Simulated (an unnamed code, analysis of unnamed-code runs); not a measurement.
## H_i (antibonding, by C) in MgB2C2 (Pnnm), charge +1

Wanted: the geometry of H_i (antibonding, by C) at charge +1 in MgB2C2 (Pnnm), and the states that it brings. We take a cell of 60 host atoms with 1 H put in.

Calculated with the unnamed code; plane-wave PAW DFT, PBEsol; relaxation and single points of a defect supercell at fixed charge in a uniform background.

## Step 1: The structure

The cell holds 61 atoms: 12 Mg, 24 B, 24 C and 1 H. Cell: a = 8.528 Å, b = 8.528 Å, c = 8.298 Å, α = 90.0°, β = 90.0°, γ = 65.6°. It derives from MgB2C2 (space group Pnnm). Nearest the centre at fractional (0.369, 0.816, 0.500): H61 at 0.00 Å, C34 at 1.10 Å, B49 at 1.45 Å, B29 at 1.45 Å, C59 at 1.98 Å, C39 at 1.98 Å, B27 at 2.11 Å, Mg22 at 2.27 Å. The cell carries charge +1.

As a file:

```xyz
61
Lattice="4.6171 7.1705 0.0000 -4.6171 7.1705 0.0000 0.0000 0.0000 8.2978" Properties=species:S:1:pos:R:3 pbc="T T T"
Mg   -2.3086    3.5853    1.3830
Mg    2.3086    3.5853    1.3830
Mg    0.0000    0.0000    0.0000
Mg    0.0000    7.1705    0.0000
B    -0.5350    5.2316    1.3830
B    -0.5350   12.4022    1.3830
B     0.5350    1.9389    1.3830
B     0.5350    9.1095    1.3830
B    -1.7736    8.8169    0.0000
B     2.8435    8.8169    0.0000
B    -2.8435    5.5242    0.0000
B     1.7736    5.5242    0.0000
C    -0.9958    1.5834    1.3830
C    -0.9958    8.7539    1.3830
C     0.9958    5.5872    1.3830
C     0.9958   12.7577    1.3830
C    -1.3127    5.1686    0.0000
C     3.3044    5.1686    0.0000
C    -3.3044    9.1724    0.0000
C     1.3127    9.1724    0.0000
Mg   -2.3086    3.5853    4.1489
Mg    2.3086    3.5853    4.1489
Mg    0.0000    0.0000    2.7659
Mg    0.0000    7.1705    2.7659
B    -0.5350    5.2316    4.1489
B    -0.5350   12.4022    4.1489
B     0.5350    1.9389    4.1489
B     0.5350    9.1095    4.1489
B    -1.7736    8.8169    2.7659
B     2.8435    8.8169    2.7659
B    -2.8435    5.5242    2.7659
B     1.7736    5.5242    2.7659
C    -0.9958    1.5834    4.1489
C    -0.9958    8.7539    4.1489
C     0.9958    5.5872    4.1489
C     0.9958   12.7577    4.1489
C    -1.3127    5.1686    2.7659
C     3.3044    5.1686    2.7659
C    -3.3044    9.1724    2.7659
C     1.3127    9.1724    2.7659
Mg   -2.3086    3.5853    6.9148
Mg    2.3086    3.5853    6.9148
Mg    0.0000    0.0000    5.5318
Mg    0.0000    7.1705    5.5318
B    -0.5350    5.2316    6.9148
B    -0.5350   12.4022    6.9148
B     0.5350    1.9389    6.9148
B     0.5350    9.1095    6.9148
B    -1.7736    8.8169    5.5318
B     2.8435    8.8169    5.5318
B    -2.8435    5.5242    5.5318
B     1.7736    5.5242    5.5318
C    -0.9958    1.5834    6.9148
C    -0.9958    8.7539    6.9148
C     0.9958    5.5872    6.9148
C     0.9958   12.7577    6.9148
C    -1.3127    5.1686    5.5318
C     3.3044    5.1686    5.5318
C    -3.3044    9.1724    5.5318
C     1.3127    9.1724    5.5318
H    -2.0618    8.4991    4.1489
```

Known beforehand: the electronic dielectric constant, (10.49, 6.47, 9.36), and the static one, (15.97, 10.30, 13.23), from a response run on this crystal (DFPT, PBEsol) at that run's own cell.

The cell's shortest repeat is 8.3 Å.

## Step 2: Geometry, PBEsol

Random displacements of about 0.05 Å break the site symmetry at the start, so that the relaxation can reach a distorted minimum if there is one. Forces are taken at the zone centre alone. The cell holds 1 electron fewer than the neutral one, with a uniform background that keeps it neutral on the whole.

Contents of qp1.relax_smeared/input.yaml:

```yaml
crystal:
  lattice:
    - [4.61713647, 7.17054466, 0.0]
    - [-4.61713647, 7.17054466, 0.0]
    - [0.0, 0.0, 2.76592291]
  atoms:
    - { symbol: Mg, position: [0.0, 0.5, 0.5] }
    - { symbol: Mg, position: [0.5, 0.0, 0.5] }
    - { symbol: Mg, position: [0.0, 0.0, 0.0] }
    - { symbol: Mg, position: [0.5, 0.5, 0.0] }
    - { symbol: B, position: [0.30686821, 0.42273103, 0.5] }
    - { symbol: B, position: [0.80686821, 0.92273103, 0.5] }
    - { symbol: B, position: [0.19313179, 0.07726897, 0.5] }
    - { symbol: B, position: [0.69313179, 0.57726897, 0.5] }
    - { symbol: B, position: [0.42273103, 0.80686821, 0.0] }
    - { symbol: B, position: [0.92273103, 0.30686821, 0.0] }
    - { symbol: B, position: [0.07726897, 0.69313179, 0.0] }
    - { symbol: B, position: [0.57726897, 0.19313179, 0.0] }
    - { symbol: C, position: [0.002565, 0.21825059, 0.5] }
    - { symbol: C, position: [0.502565, 0.71825059, 0.5] }
    - { symbol: C, position: [0.497435, 0.28174941, 0.5] }
    - { symbol: C, position: [0.997435, 0.78174941, 0.5] }
    - { symbol: C, position: [0.21825059, 0.502565, 0.0] }
    - { symbol: C, position: [0.71825059, 0.002565, 0.0] }
    - { symbol: C, position: [0.28174941, 0.997435, 0.0] }
    - { symbol: C, position: [0.78174941, 0.497435, 0.0] }
  supercell: [1, 1, 3]
  defects:
    - { interstitial: { symbol: H, position: [0.369355, 0.815918, 0.5] } }
total_charge: 1
basis:
  ecutwfc: 420
  xc_grid: 2
hamiltonian:
  xc: pbesol
  pseudopotentials: { kind: paw, paw: { folder: soft_1 }, xc_functional: pbe }
kpoints:
  mp_grid: { grid: [1, 1, 1] }
scf:
  occupations: { method: fermi_dirac, width: 0.01 }
  max_iter: 100
output:
  forces: true
  charged_corrections:
    epsilon: [10.49, 6.47, 9.36]
    static_epsilon: [15.97, 10.3, 13.23]
relax:
  f_tol: 0.01
  max_steps: 80
  random_displacement: { amplitude: 0.05, seed: 5615 }
checkpoint:
  write: "../qp1.relax_smeared.run"
  compress: false
  write_wavefunctions: true
  write_every: 100000
```

Run with:

```sh
$ dft run input.yaml --threads 4 --pin off --max-ram 7536MiB --backend cpu --events-out ev --progress --plain --runs-dir out
```

Numbers of over 12 decimals in the logs are rounded to 6 here.

The log of the run:

```text
[... repeated set-up lines and file paths are left out, and long positions are rounded to six places ...]
Engine: dft, aarch64-unknown-linux-gnu
Pseudopotentials: kind: paw
Pseudopotential: Mg, paw, valence charge 10, recommended cutoff 420 eV (normal), soft_1/Mg.paw
Pseudopotential: B, paw, valence charge 3, recommended cutoff 420 eV (normal), soft_1/B.paw
Pseudopotential: C, paw, valence charge 4, recommended cutoff 420 eV (normal), soft_1/C.paw
Pseudopotential: H, paw, valence charge 1, recommended cutoff 420 eV (normal), soft_1/H.paw
Functional definition: PBEsol
  exchange = pbesol_x
  correlation = pbesol_c
Crystal: 61 atoms, lattice volume = 549.435 Å³
Basis set: ecut = 420 eV, 10723 PW (Γ), exchange–correlation on 120×120×120 points (8 copies of the dense FFT grid, shifted against one another)
Bands: 205, of which v1, the nominal top of the filled ones, is band 144 counted from 1 (143 counted from 0)
Symmetry: 1 space group operations
k-points: 1
Non-local potential: Mg, projectors of the file, l = 0: 3, l = 1: 2, l = 2: 1
Non-local potential: B, projectors of the file, l = 0: 2, l = 1: 2, l = 2: 1
Non-local potential: C, projectors of the file, l = 0: 2, l = 1: 2, l = 2: 1
Non-local potential: H, projectors of the file, l = 0: 2, l = 1: 1
PAW form: soft (Blöchl's): semilocal exchange-correlation on the pseudo side does not see the compensation charge
PAW frozen core: Mg, regenerated for the run's functional, and the local potential with it (the file was generated under x = pbe(κ = 0.804, μ = 0.219515), c = pbe(β = 0.066725))
PAW frozen core: B, regenerated for the run's functional, and the local potential with it (the file was generated under x = pbe(κ = 0.804, μ = 0.219515), c = pbe(β = 0.066725))
PAW frozen core: C, regenerated for the run's functional, and the local potential with it (the file was generated under x = pbe(κ = 0.804, μ = 0.219515), c = pbe(β = 0.066725))
PAW one-centre angular grid: Mg, 110 points (default); XC on 64 Gauss nodes
PAW one-centre angular grid: B, 110 points (default); XC on 64 Gauss nodes
PAW one-centre angular grid: C, 110 points (default); XC on 64 Gauss nodes
PAW one-centre angular grid: H, 110 points (default); XC on 64 Gauss nodes
Initial density: superposition of atomic densities (chi_scale 0.1, normalization cell, long waves kept (reshape's long-wave potential 0.02 eV rms))
Initial wavefunctions: pseudopotential atomic-orbital guess
Functional: x = pbesol(κ = 0.804, μ = 0.123457), c = pbesol(β = 0.046)
SCF iter   1: F=—  HF=-32586.587545 eV  |F-HF|=—  |Δ(HF+E_count)|=         —  Δρ=1.10e-1  dr2=8.19e1  ethr=3.10e-3  ⟨swp⟩=7.0  Hψ=970  notcnv=0  defer=5
preconditioner: auto → Resta (q_TF=auto, 2.450 Å⁻¹)  ε∞=3.8  [insulator: Δε(μ)=2.852 eV  Ē_g=13.110 eV  σ=0.010 eV  W_gap=1.00  n_scr=148 (ndim 8)  ℏωp=22.0 eV  f_vac=0.000  D(μ)=0.00/eV (n_scr^D=0)  ε∞_Penn≈3.8]
SCF iter   2: F=—  HF=-32563.909354 eV  |F-HF|=—  |Δ(HF+E_count)|=    2.27e1  Δρ=4.96e-2  dr2=1.51e1  ethr=3.10e-3  ⟨swp⟩=3.0  Hψ=338  notcnv=0  defer=56
SCF iter   3: F=—  HF=-32558.666851 eV  |F-HF|=—  |Δ(HF+E_count)|=    5.24e0  Δρ=1.18e-2  dr2=1.14e0  ethr=3.10e-3  ⟨swp⟩=3.0  Hψ=339  notcnv=0  defer=55
SCF iter   4: F=—  HF=-32558.345720 eV  |F-HF|=—  |Δ(HF+E_count)|=   3.21e-1  Δρ=2.91e-3  dr2=6.59e-2  ethr=3.95e-4  ⟨swp⟩=2.0  Hψ=252  notcnv=0  defer=55
SCF iter   5: F=—  HF=-32558.349912 eV  |F-HF|=—  |Δ(HF+E_count)|=   4.19e-3  Δρ=1.09e-3  dr2=8.70e-3  ethr=2.29e-5  ⟨swp⟩=3.0  Hψ=276  notcnv=0  defer=55
SCF iter   6: F=—  HF=-32558.349352 eV  |F-HF|=—  |Δ(HF+E_count)|=   5.59e-4  Δρ=2.98e-4  dr2=5.29e-4  ethr=3.02e-6  ⟨swp⟩=2.0  Hψ=279  notcnv=0  defer=55
SCF iter   7: F=—  HF=-32558.349804 eV  |F-HF|=—  |Δ(HF+E_count)|=   4.52e-4  Δρ=1.14e-4  dr2=9.22e-5  ethr=1.84e-7  ⟨swp⟩=2.0  Hψ=346  notcnv=0  defer=55
SCF iter   8: F=—  HF=-32558.349794 eV  |F-HF|=—  |Δ(HF+E_count)|=   1.02e-5  Δρ=2.40e-5  dr2=2.76e-6  ethr=3.20e-8  ⟨swp⟩=2.0  Hψ=289  notcnv=0  defer=55
SCF iter   9: F=-32558.349795 eV  HF=-32558.349796 eV  |F-HF|=4.13e-7  |Δ(HF+E_count)|=   1.68e-6  Δρ=9.20e-6  dr2=6.47e-7  ethr=8.68e-10  ⟨swp⟩=4.0  Hψ=569  notcnv=0
SCF 1 converged in 9 iterations: F = -32558.349795 eV  dr2 = 6.47e-7
  greatest PAW one-centre occupation: 1.000 electrons in one spin orbital (limit 2), on the Mg atom at site 1 (counted from 0), in its partial waves of l = 0
relax step   1: F+E_penalty+E_count = -32558.34979530 eV  Δ(F+E_penalty+E_count) = +0.000e0 eV  max|allowed force component| = 3.619e0 eV/Å  Δτ_max = 0.0000 Å  (9 SCF iters, dr2 threshold 2.50e-6 eV, accepted)
[... the SCF cycles and remarks between the steps are left out from here to the last step ...]
relax step   2: F+E_penalty+E_count = -32560.35511167 eV  Δ(F+E_penalty+E_count) = -2.005e0 eV  max|allowed force component| = 1.561e0 eV/Å  Δτ_max = 0.0872 Å  (5 SCF iters, dr2 threshold 1.00e-4 eV, accepted)
relax step   3: F+E_penalty+E_count = -32561.02660067 eV  Δ(F+E_penalty+E_count) = -6.715e-1 eV  max|allowed force component| = 8.817e-1 eV/Å  Δτ_max = 0.1949 Å  (5 SCF iters, dr2 threshold 1.00e-4 eV, accepted)
relax step   4: F+E_penalty+E_count = -32561.24048686 eV  Δ(F+E_penalty+E_count) = -2.139e-1 eV  max|allowed force component| = 6.914e-1 eV/Å  Δτ_max = 0.2000 Å  (4 SCF iters, dr2 threshold 1.00e-4 eV, accepted)
relax step   5: F+E_penalty+E_count = -32561.45320514 eV  Δ(F+E_penalty+E_count) = -2.127e-1 eV  max|allowed force component| = 1.081e0 eV/Å  Δτ_max = 0.1951 Å  (4 SCF iters, dr2 threshold 1.00e-4 eV, accepted)
relax step   6: F+E_penalty+E_count = -32561.60548375 eV  Δ(F+E_penalty+E_count) = -1.523e-1 eV  max|allowed force component| = 1.055e0 eV/Å  Δτ_max = 0.1955 Å  (4 SCF iters, dr2 threshold 1.00e-4 eV, accepted)
relax step   7: F+E_penalty+E_count = -32561.73739712 eV  Δ(F+E_penalty+E_count) = -1.319e-1 eV  max|allowed force component| = 4.968e-1 eV/Å  Δτ_max = 0.2000 Å  (4 SCF iters, dr2 threshold 1.00e-4 eV, accepted)
relax step   8: F+E_penalty+E_count = -32561.78946899 eV  Δ(F+E_penalty+E_count) = -5.207e-2 eV  max|allowed force component| = 2.264e-1 eV/Å  Δτ_max = 0.1966 Å  (4 SCF iters, dr2 threshold 5.48e-5 eV, accepted)
relax step   9: F+E_penalty+E_count = -32561.79401587 eV  Δ(F+E_penalty+E_count) = -4.547e-3 eV  max|allowed force component| = 1.003e-1 eV/Å  Δτ_max = 0.0454 Å  (4 SCF iters, dr2 threshold 1.06e-5 eV, accepted)
relax step  10: F+E_penalty+E_count = -32561.79489997 eV  Δ(F+E_penalty+E_count) = -8.841e-4 eV  max|allowed force component| = 5.956e-2 eV/Å  Δτ_max = 0.0184 Å  (5 SCF iters, dr2 threshold 1.97e-6 eV, accepted)
relax step  11: F+E_penalty+E_count = -32561.79601955 eV  Δ(F+E_penalty+E_count) = -1.120e-3 eV  max|allowed force component| = 1.116e-2 eV/Å  Δτ_max = 0.0095 Å  (5 SCF iters, dr2 threshold 6.96e-7 eV, accepted)
SCF iter   1: F=—  HF=-32561.795987 eV  |F-HF|=—  |Δ(HF+E_count)|=         —  Δρ=8.29e-5  dr2=3.78e-5  ethr=1.02e-7  ⟨swp⟩=4.0  Hψ=437  notcnv=0  defer=54
SCF iter   2: F=—  HF=-32561.796052 eV  |F-HF|=—  |Δ(HF+E_count)|=   6.57e-5  Δρ=4.08e-5  dr2=7.59e-6  ethr=1.31e-8  ⟨swp⟩=2.0  Hψ=275  notcnv=0  defer=54
SCF iter   3: F=—  HF=-32561.796050 eV  |F-HF|=—  |Δ(HF+E_count)|=   2.09e-6  Δρ=6.56e-6  dr2=1.90e-7  ethr=2.64e-9  ⟨swp⟩=2.0  Hψ=281  notcnv=0  defer=54
SCF iter   4: F=-32561.796050 eV  HF=-32561.796050 eV  |F-HF|=1.61e-9  |Δ(HF+E_count)|=   1.52e-8  Δρ=1.78e-6  dr2=1.75e-8  ethr=3.47e-11  ⟨swp⟩=4.0  Hψ=627  notcnv=0
SCF 12 converged in 4 iterations: F = -32561.796050 eV  dr2 = 1.75e-8
relax step  12: F+E_penalty+E_count = -32561.79605027 eV  Δ(F+E_penalty+E_count) = -3.071e-5 eV  max|allowed force component| = 2.961e-3 eV/Å  Δτ_max = 0.0010 Å  (4 SCF iters, accepted)
NSCF: frozen V_eff on 1 k-points
the band table was solved once a step of the walk had ended and its energy, with any forces and stress, was formed, with the checks that follow a solve (856 applications of the Hamiltonian). They found nothing against the state; [...]
SCF converged after 4 iterations
Free energy (F): -32561.796050 eV
Harris-Foulkes:  -32561.796050 eV  (|F-HF|=1.61e-9)
Internal energy: -32561.796050 eV  (E = F + TS)
E sigma→0 (E₀):  -32561.796050 eV
Fermi energy:    8.803773 eV
--- Per-component energies (eV) ---
  E_band       = -3652.855972
  E_kinetic    = 4162.729549
  E_local      = -23544.080709  (includes V_loc(G=0)·N_el)
  E_nonlocal   = 3095.710712
  E_hartree    = 8059.296014
  E_xc         = -2238.408315
  E_vxc        = -2745.600207  (∫ρ·V_xc dr)
  E_paw        = -7576.252073  (= ΣΔE_a)
  E_vpaw       = -740.205200  (= ΣTr[D̂ρ^β])
  E_aug_tail   = -0.001926  (compensation charges beyond the density's cutoff)
  E_ewald      = -14522.355123
  E_core_change = 1.565821  (= ΣΔE_core)
  E_smearing   = -0.000000  (= −TS)
  E_closure    = -0.000000  (closes the sum)
  E_deformation_potential = 16.638255  (in the stress; not in F)
  Σ components = -32561.796050   (vs F -32561.796050, Δ=0.00e0)
--- Forces (eV/Å), atoms counted from 1 ---
  atom   1  Mg    -0.00001098     0.00024492     0.00003142
  atom   2  Mg     0.00185215    -0.00099542     0.00006716
  [... 19 atoms left out ...]
  atom  22  Mg    -0.00227520     0.00217516    -0.00007849
  [... 4 atoms left out ...]
  atom  27  B      0.00079614    -0.00257019    -0.00002512
  atom  28  B      0.00055958     0.00042317     0.00002062
  atom  29  B      0.00111169     0.00041344     0.00092930
  [... 4 atoms left out ...]
  atom  34  C     -0.00201184    -0.00296027    -0.00006325
  [... 4 atoms left out ...]
  atom  39  C      0.00016046     0.00100622     0.00013336
  [... 4 atoms left out ...]
  atom  44  Mg    -0.00015945     0.00146141    -0.00058503
  [... 4 atoms left out ...]
  atom  49  B      0.00122027     0.00082921    -0.00089154
  [... 9 atoms left out ...]
  atom  59  C      0.00015955     0.00090560    -0.00018004
  [... 1 atom left out ...]
  atom  61  H     -0.00007211     0.00117752    -0.00009928
  max |Σ_I F_I| component: 7.19e-5 eV/Å
--- Charged-cell corrections in eV (Makov–Payne, q = +1.000 e, ε = [15.970, 10.300, 13.230]) ---
  F (periodic)     = -32561.796050  (uncorrected; the corrections below are reported, never added to it)
  E_corr1          = +0.193788  (monopole, q²α_M/2ε̄L, of the cell on which ε is isotropic)
  F Makov-Payne    = -32561.602262  (F + E_corr1; no measured alignment; for a localised charge, not one spread in a band: unchecked)
  no potential alignment in this run, which stands beside a crystal: run the host's input off dft write-host-input, and read the two finished runs by dft place-levels (neither reads a slab, a wire or a sheet, whose cell leaves a vacuum)
--- Band table (eV) ---
  k-point 0: bands = ["-66.8311", "-66.8287", "-66.8082", "-66.6993", [... 197 left out ...] "16.9351", "16.9664", "17.0023", "17.0308"]
--- Relaxed structure (12 steps of the walk, 12 accepted, 0 SCFs on fresh bases) ---
  F+E_penalty+E_count = -32561.79605027 eV   max|allowed force component| = 2.961e-3 eV/Å
  atoms:
    - { symbol: Mg, position: [0.000584, 0.503577, 0.166337] }
    - { symbol: Mg, position: [0.501151, 0.003335, 0.165372] }
    [... 19 atoms left out ...]
    - { symbol: Mg, position: [0.494686, 0.012723, 0.499806] }
    [... 4 atoms left out ...]
    - { symbol: B, position: [0.194143, 0.077957, 0.499806] }
    - { symbol: B, position: [0.692008, 0.569073, 0.499806] }
    - { symbol: B, position: [0.422921, 0.812397, 0.327776] }
    [... 4 atoms left out ...]
    - { symbol: C, position: [0.488640, 0.714187, 0.499806] }
    [... 4 atoms left out ...]
    - { symbol: C, position: [0.283030, 1.001110, 0.332731] }
    [... 4 atoms left out ...]
    - { symbol: Mg, position: [0.510402, 0.489241, 0.672737] }
    [... 4 atoms left out ...]
    - { symbol: B, position: [0.422918, 0.812396, 0.671836] }
    [... 9 atoms left out ...]
    - { symbol: C, position: [0.283030, 1.001111, 0.666881] }
    [... 1 atom left out ...]
    - { symbol: H, position: [0.371576, 0.679178, 0.499812] }
```

Elapsed: 23 s, on 4 threads of Arm Neoverse V2, shared host; peak memory 0.7 GiB; 81 s of CPU time.

Step by step:

```
step  energy less that of the first step (eV)  largest force component (eV/Å)
   1                                   0.0000                          3.6187
   2                                  -2.0053                          1.5609
   3                                  -2.6768                          0.8817
   4                                  -2.8907                          0.6914
   5                                  -3.1034                          1.0805
   6                                  -3.2557                          1.0546
   7                                  -3.3876                          0.4968
   8                                  -3.4397                          0.2264
   9                                  -3.4442                          0.1003
  10                                  -3.4451                          0.0596
  11                                  -3.4462                          0.0112
  12                                  -3.4463                          0.0030
```

The atoms that moved most (Å, from the sites as typed, ahead of the random displacement, the mean shift of all atoms taken out):

```
atom      dx      dy      dz  length
 H61   0.642  -0.968   0.000   1.161
 C34  -0.045  -0.132   0.000   0.140
Mg44   0.098  -0.006   0.052   0.111
Mg24   0.098  -0.006  -0.052   0.111
Mg22  -0.083   0.050   0.000   0.097
 B28   0.033  -0.070   0.000   0.078
 B29  -0.024   0.038  -0.045   0.063
 B49  -0.024   0.038   0.045   0.063
```

The largest force component ends at 0.0030 eV/Å, within the tolerance of 0.01 eV/Å. The energy fell by 3.45 eV, counted from the randomly displaced start.

Neighbours of H61 at the end:

```
atom  distance (Å)
 C34         1.154
 B49         1.983
 B29         1.983
Mg44         2.121
Mg24         2.121
 B25         2.427
 B28         2.495
 C57         2.721
 C37         2.721
```

(Continued in part 2 of 2.)

[Logs are printed without paths, hosts, clocks, repeated set-up lines and the standing remarks that a program may print on its own settings, such as how far it seeks lower states.]

[Hosts, paths, dates, database ids (printed as entryN), source tags and the programs' standing remarks are cut or masked in the printed files.]

[A defect's name tells the site on which it was built; relaxed atoms can leave that site.]

[For some hosts the program warned that the k-mesh of the response run may be too coarse for force constants and the static dielectric constant; such warnings are not shown here.]
